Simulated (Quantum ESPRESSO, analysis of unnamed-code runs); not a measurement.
Entries from a set of simulations; values are calculated unless marked as measured.

## Migration in In2O3 (R-3c): V_O hop (3.0 Å), charge 0 (Quantum ESPRESSO)

The cell holds 79 atoms: 32 In and 47 O. Its edges and angles: a = 11.552 Å, b = 11.552 Å, c = 11.552 Å, α = 56.8°, β = 56.8°, γ = 56.8°. It derives from In2O3 (space group R-3c). Nearest the centre at fractional (0.500, 0.500, 0.750): O38 at 1.40 Å, In12 at 1.73 Å, In73 at 1.73 Å, O58 at 2.49 Å, O37 at 2.52 Å, O36 at 2.82 Å, O59 at 2.88 Å, In11 at 3.22 Å.

* method: Quantum ESPRESSO plane-wave DFT, PBEsol, GBRV 1.5 PBEsol potentials; relaxation of all atoms of a defect supercell (and 1 further level or step)
* program: Quantum ESPRESSO 7.5
* settings of one run: cutoff 489.805 eV, 353 bands, potential files In: in_pbesol_v1.4.uspp.F.UPF, O: o_pbesol_v1.2.uspp.F.UPF, valence In: 13.0, O: 6.0 e, potential kinds In: us, O: us, k points zone centre
* cost: 3 runs, 1.6 h in all on 4 MPI ranks of Arm Neoverse V2, shared host (the runs of this entry)
* notes: What this leaves open: sampling at the zone centre alone can move energies of charged and open-shell states by tenths of an eV or more in cells of this size; spin–orbit coupling, which can matter with heavy atoms, is left out. The cutoff of 36 Ry is under the 40 Ry advised for these potentials.
* barrier forward: 1.74 eV
* barrier backward: 1.74 eV
* end less start: 0.00 eV
* hop length: 2.80 Å
* band iterations, as the log counts them: 13

The top of the band lies 1.74 eV above the start and 1.74 eV above the end, which are alike in energy and neighbours. With an assumed prefactor of 1e13 per second it gives one hop a second along this one path at about 680 K; whether such hops link up through the crystal wasn't checked.

[Hosts, paths, dates, database ids (printed as entryN), source tags and the programs' standing remarks are cut or masked in the printed files.]
